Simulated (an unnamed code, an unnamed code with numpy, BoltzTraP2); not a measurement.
# AlN: polar coupling, polarons and model mobilities

Aim: how strongly do carriers in AlN couple to the lattice, and what mobility can be expected? The cell was relaxed beforehand at this level; its volume lies 4.2 % under that of the starting entry.

Method: DFT LDA, scalar-relativistic, plane waves, PAW, in the unnamed code.

## 1. The structure

Symmetry: P6_3/mmc, No. 194, hexagonal system. The conventional cell has a = 3.276 Å, b = 3.276 Å, c = 4.102 Å, α = 90.00°, β = 90.00°, γ = 120.00°. Al has 5 N at 1.89 to 2.05 Å nearest. Nearest to N lie 5 Al at 1.89 to 2.05 Å. Farther neighbours and most contacts between anions are not listed.

## 2. Tighter thresholds

The runs that follow take small differences, which need a base closer to rest than an ordinary relaxation gives.

input.yaml

```yaml
crystal:
  lattice:
    - [3.2756591287, 0.0, 0.0]
    - [-1.6378295644, 2.8368040196, 0.0]
    - [0.0, 0.0, 4.1018058458]
  atoms:
    - { symbol: Al, position: [0.3333333333, 0.6666666667, 0.75] }
    - { symbol: Al, position: [0.6666666667, 0.3333333333, 0.25] }
    - { symbol: "N", position: [0.3333333333, 0.6666666667, 0.25] }
    - { symbol: "N", position: [0.6666666667, 0.3333333333, 0.75] }
kpoints:
  mp_grid: { grid: [9, 9, 6] }
hamiltonian:
  xc: lda
scf:
  occupations: { method: fixed }
output:
  forces: true
  stress: true
  eigenvalues: true
relax:
  adjacent_minimum: "off"
  f_tol: 0.001
  max_steps: 60
  cell: { stress_tol: 0.01 }
```

Started as:

```console
> dft run input.yaml --threads 2 --pin off --max-ram 5120MiB --backend cpu --events-out ev --progress --plain --runs-dir out
```

Numbers of over 12 decimals in the logs are rounded to 6 here.

Log:

```text
Engine: dft, aarch64-unknown-linux-gnu
Pseudopotentials: kind: paw
Pseudopotential: Al, paw, valence charge 3, recommended cutoff 420 eV (normal), Al.paw
Pseudopotential: N, paw, valence charge 5, recommended cutoff 420 eV (normal), N.paw
Functional definition: SPW92
  exchange = slater_x
  correlation = pw_c
Crystal: 4 atoms, lattice volume = 38.116 Å³
Basis set: ecut = 420 eV, 745 PW (Γ)
[...]
cell:  # Å, volume = 38.1156 Å³
    - [3.275659, 2.886747974071952e-11, 0.0]
    - [-1.637830, 2.836804, 0.0]
    - [0.0, 0.0, 4.1018058458]
  atoms:
    - { symbol: Al, position: [0.333333, 0.666667, 0.750000] }
    - { symbol: Al, position: [0.666667, 0.333333, 0.250000] }
    - { symbol: N, position: [0.333333, 0.666667, 0.250000] }
    - { symbol: N, position: [0.666667, 0.333333, 0.750000] }
[key lines of the parts left out:]
SCF converged after 4 iterations
Free energy (F): -1779.353762 eV
Fermi energy:    9.198349 eV
P = ⅓ Tr σ = 0.0017 GPa (0.017 kbar)
```

It took 1.4 s on 2 threads of Arm Neoverse V2, shared host; peak memory 0.29 GiB; 2.5 s of CPU time.

Little changed from the start: no atom moved by 0.005 Å and no cell edge by 0.1 %.

Numbers from this step:

* free energy: -1779.3538 eV
* pressure: 0.001698 GPa
* energy per atom: -444.8384 eV
* volume per atom: 9.529 Å³
* VBM k: 0, 0, 0
* CBM k: 0, 0, 0
* gap on the ground-state mesh: 3.618 eV
* direct gap on the ground-state mesh: 3.618 eV

## 3. Curvature at the band edges

The curvature is taken from levels at small steps around each extremum, in 13 directions and at two step lengths.

input.yaml, the sections that differ from step 2:

```yaml
scf:
  occupations: { method: gaussian, width: 0.01 }
  n_extra_bands: 10
output:
  eigenvalues: true
  eigenstates:
    kpoints:
      - [0.0, 0.0, 0.0]
      - [0.004170699, -0.002085349, 0.0]
      - [0.0, 0.003611931, 0.0]
      - [0.0, 0.0, 0.005222581]
      - [0.002949129, 0.001079456, 0.0]
      - [0.002949129, -0.004028586, 0.0]
      - [0.002949129, -0.001474565, 0.003692923]
      - [0.002949129, -0.001474565, -0.003692923]
      [... 151 more points cut here ...]
checkpoint:
  read: start.run
  write: ck
  compress: false
  write_wavefunctions: false
  write_every: 100000
# crystal, kpoints, hamiltonian: as in step 2
# relax: removed
```

Log:

```text
[...]
Crystal: 4 atoms, lattice volume = 38.116 Å³
Basis set: ecut = 420 eV, 745 PW (Γ)
Bands: 18, of which v1, the nominal top of the filled ones, is band 8 counted from 1 (7 counted from 0)
Symmetry: 24 space group operations
[...]
k-points: 48 of 486
[...]
--- Band table (eV; the first three rows and the last of 48) ---
  k-point 0: bands = [... 4 lower, 5.8091, 7.5624, 7.5624, 9.1983, 12.8161, 13.7988, 17.4722, 17.4722, ... 6 higher]
  k-point 1: bands = [... 4 lower, 5.9152, 7.4365, 7.4365, 8.5034, 13.3628, 14.1118, 17.2648, 17.2648, ... 6 higher]
  k-point 2: bands = [... 4 lower, 6.2135, 7.0698, 7.0940, 7.0940, 14.3580, 14.8205, 17.1827, 17.1827, ... 6 higher]
  k-point 47: bands = [... 4 lower, 3.8777, 3.8777, 8.3865, 8.3865, 16.0784, 16.0784, 17.6143, 17.6143, ... 6 higher]
[key lines of the parts left out:]
SCF converged after 6 iterations
Free energy (F): -1779.353762 eV
Fermi energy:    11.007226 eV
```

Wall time 2.2 s (2 threads); peak memory 0.28 GiB.

Numbers from this step:

| Property | Result |
| --- | --- |
| gap | 3.618 eV |
| least direct gap at the extrema | 3.618 eV |

Principal masses from central differences at 0.008 and 0.03 1/Å; none where several bands meet, where no mass tensor could be fitted or where the gap at the point is too small for a parabola. Band extrema:

```csv
band,point,k1,k2,k3,valleys in the zone,degeneracy,E - E_VBM (eV),direct gap there (eV),m1 (m_e),m2 (m_e),m3 (m_e),DOS mass of one valley (m_e),conductivity mass (m_e),non-parabolicity (1/eV)
conduction,Γ,0,0,0,1,1,3.618,3.618,0.323,0.323,0.375,0.34,0.339,-
conduction,M,0,-0.5,0,3,1,3.855,5.27,0.297,0.731,0.881,0.576,0.511,-
valence,Γ,0,0,0,1,1,0,3.618,0.305,0.901,0.901,0.628,0.546,-
```

The refined gap is 3.618 eV, within a few meV of the value on the ground-state mesh.

## 4. Deformation potentials

Levels of different cells share no zero. Differences between bands need none; single edges are taken against the potential at the nuclei.

This step: DFT LDA, scalar-relativistic, plane waves, PAW (unnamed code with numpy post-processing).

Numbers from this step:

| Quantity | Value |
| --- | --- |
| modulus for uniform scaling (Voigt) | 227 GPa |
| conduction volume potential | -5.743 eV, from the electrostatic potential at the nuclei |
| valence volume potential | 1.592 eV, from the electrostatic potential at the nuclei |
| longitudinal constants | 372.1, 372.1, 326.5 GPa, along x, y and z of the run's Cartesian frame, ions relaxed |
| effective acoustic potentials | 5.45, 4.17 eV, electrons and holes, as the scattering model takes them: the volume part, with a shear part where a uniaxial potential or b and d were obtained; below cubic symmetry the r.m.s. over the strain directions that were run, each counted once |
| bulk modulus | 223.1 GPa |
| volume deformation potential of the gap | -7.335 eV, dE_gap/dlnV |
| pressure coefficient of the gap | 34.6 meV/GPa |

Central differences at +-0.005; hydro per unit volume strain; mean over a degenerate set; potential at the nuclei: smooth potential under a Gaussian of 0.2 Å, mean over atoms; neither reference gives absolute potentials. Deformation, by row:

```
strain        band  point  kx (Å⁻¹)  ky (Å⁻¹)  kz (Å⁻¹)  dE/d(strain), from the electrostatic potential at the nuclei (eV)  the same from the deepest semicore band (eV)  lowest branch less the mean (eV)  highest branch less the mean (eV)
 hydro  conduction      Γ         0         0         0                                                             -5.743                                             -                                 -                                  -
 hydro  conduction      M    -0.959     0.554         0                                                             -1.166                                             -                                 -                                  -
 hydro     valence      Γ         0         0         0                                                              1.592                                             -                                 -                                  -
    xx  conduction      Γ         0         0         0                                                             -6.728                                             -                                 -                                  -
    xx  conduction      M    -0.959     0.554         0                                                              0.903                                             -                                 -                                  -
    xx  conduction      M         0    -1.107         0                                                             -9.783                                             -                                 -                                  -
    xx     valence      Γ         0         0         0                                                             -0.546                                             -                                 -                                  -
    zz  conduction      Γ         0         0         0                                                             -3.767                                             -                                 -                                  -
    zz  conduction      M    -0.959     0.554         0                                                              1.823                                             -                                 -                                  -
    zz     valence      Γ         0         0         0                                                              5.875                                             -                                 -                                  -
```

One per cent more volume, by uniform scaling, moves the gap of 3.62 eV by -73 meV.

## 5. Linear response at Γ

Polar scattering is set by the two dielectric constants and the longitudinal optical modes, which linear response at the zone centre gives.

This step: DFT LDA, scalar-relativistic, plane waves, PAW (unnamed code).

input.yaml, the sections that differ from step 3:

```yaml
scf:
  occupations: { method: fixed }
output:
  eigenvalues: true
phonons:
  method: dfpt
  dielectric: true
  rigid_motions: translations
# crystal, kpoints, hamiltonian: as in step 3
# checkpoint: removed
```

Log:

```text
[...]
Crystal: 4 atoms, lattice volume = 38.116 Å³
Basis set: ecut = 420 eV, 745 PW (Γ), exchange–correlation on 48×48×60 points (8 copies of the dense FFT grid, shifted against one another)
Bands: 12, of which v1, the nominal top of the filled ones, is band 8 counted from 1 (7 counted from 0)
Symmetry: 24 space group operations
k-points: 140 of 486 (irreducible under 2 space group operations, time reversal used)
[...]
optical modes at Γ + LO–TO along q̂ = [1.0000, 0.0000, 0.0000]:
      ω (cm⁻¹)  modes    IR ((D/Å)²/amu)
[...]
optical modes at Γ + LO–TO along q̂ = [0.0000, 1.0000, 0.0000]:
      ω (cm⁻¹)  modes    IR ((D/Å)²/amu)
[...]
optical modes at Γ + LO–TO along q̂ = [0.0000, 0.0000, 1.0000]:
      ω (cm⁻¹)  modes    IR ((D/Å)²/amu)
[...]
685.17      2            64.2170
        687.56      1             0.0000
        701.08      2             0.0000
        800.31      1            48.3953
[key lines of the parts left out:]
SCF converged after 7 iterations
Free energy (F): -1779.353763 eV
Fermi energy:    9.198347 eV
```

It took 32 s on 2 threads; peak memory 0.54 GiB; 62 s of CPU time.

This step gave:

* point group: 6/mmm

ε∞:

```
4.44 0.00 0.00
0.00 4.44 0.00
0.00 0.00 4.84
```

ε₀ (ions relaxed, fixed cell):

```
 8.26  0.00  0.00
 0.00  8.26  0.00
 0.00  0.00 38.27
```

Born charge (rows field, columns displacement) (e), principal values of the symmetric part by kind of site:

```
atom  atoms with these values    low  middle   high   mean
 Al1                        2   2.53    2.53   3.11   2.73
  N3                        2  -3.11   -2.53  -2.53  -2.73
```

In full for Al1:

```
2.53 0.00 0.00
0.00 2.53 0.00
0.00 0.00 3.11
```

Transverse modes. Lines of the infrared spectrum (strongest = 100):

| position (cm⁻¹) | label | IR intensity ((D/A)^2/amu), degenerate modes summed, relative |
| --- | --- | --- |
| 285 | A2u | 75 |
| 338 | E2g | 0.0 |
| 417 | B1g | 0.0 |
| 685 | E1u | 100 |
| 688 | B1g | 0.0 |
| 701 | E2g | 0.0 |

No LO-TO term; unit eigenvectors of the mass-weighted matrix. Modes at Γ, with each element's share of the kinetic energy:

```
mode  frequency (cm⁻¹)  symmetry  Al %  N %
   1               0.0         -    66   34
   2               0.0         -    66   34
   3               0.0         -    66   34
   4             284.6       A2u    34   66
   5             337.9       E2g    79   21
   6             337.9       E2g    79   21
   7             417.2       B1g   100    0
   8             685.2       E1u    34   66
   9             685.2       E1u    34   66
  10             687.6       B1g     0  100
  11             701.1       E2g    21   79
  12             701.1       E2g    21   79
```

Displacements in mode 4 (284.6 cm⁻¹), the largest set to 1:
```
Al1  0.00  0.00 -0.52
Al2  0.00  0.00 -0.52
N3   0.00  0.00  1.00
N4   0.00  0.00  1.00
```

Displacements in mode 6 (337.9 cm⁻¹), the largest set to 1:
```
Al1 -1.00  0.00  0.00
Al2  1.00  0.00  0.00
N3   0.72  0.00  0.00
N4  -0.72  0.00  0.00
```

The ions raise the dielectric constant from 4.57 to 18.3, as means over the axes. At Γ itself the modes leave out the LO-TO term; with it the longitudinal polar modes lie above their transverse partners.

## 6. Models fed with these numbers

The masses and dielectric data now enter closed formulas: Feynman's polaron for polar coupling, and, with the potentials and the stiffness, relaxation times for acoustic, polar and impurity scattering.

This step: DFT LDA, scalar-relativistic, plane waves, PAW (unnamed code with numpy post-processing).

This step gave:

| Item | Value |
| --- | --- |
| electron hydrogenic level | 13.8 meV, effective-mass donor or acceptor, conductivity mass and static constant |
| electron bohr radius | 28.5 Å |
| hole hydrogenic level | 22.3 meV, effective-mass donor or acceptor, conductivity mass and static constant |
| hole bohr radius | 17.7 Å |
| Fröhlich estimate of the gap shift | -276 meV, zero-point, weak-coupling estimate |
| Wannier exciton binding | 136, 8.52 meV, with eps_inf and with eps_static |

Parabolic valleys; elastic rates added, polar scattering with in-scattering (Rode's ladder). Electrons at 300 K, model:

```
n = N_ionised (cm^-3)  mobility (cm²/Vs)  |S| (uV/K)  conductivity (S/cm)  power factor (uW/cm K²)
              1.00e15               1040         922                0.166                    0.141
              1.00e16               1010         725                 1.63                    0.855
              1.00e17                912         533                 14.6                     4.15
              1.00e18                636         346                  102                     12.2
              1.00e19                315         152                  505                     11.6
              1.00e20                180          39                 2880                     4.37
```

(Part 1 of 2 ends here.)

[Launcher and loader lines and one remark on files are left out of these logs.]

[Logs are printed without paths, hosts, clocks, repeated set-up lines and the standing remarks that a program may print on its own settings, such as how far it seeks lower states.]

[Hosts, paths, dates, database ids (printed as entryN), source tags and the programs' standing remarks are cut or masked in the printed files.]
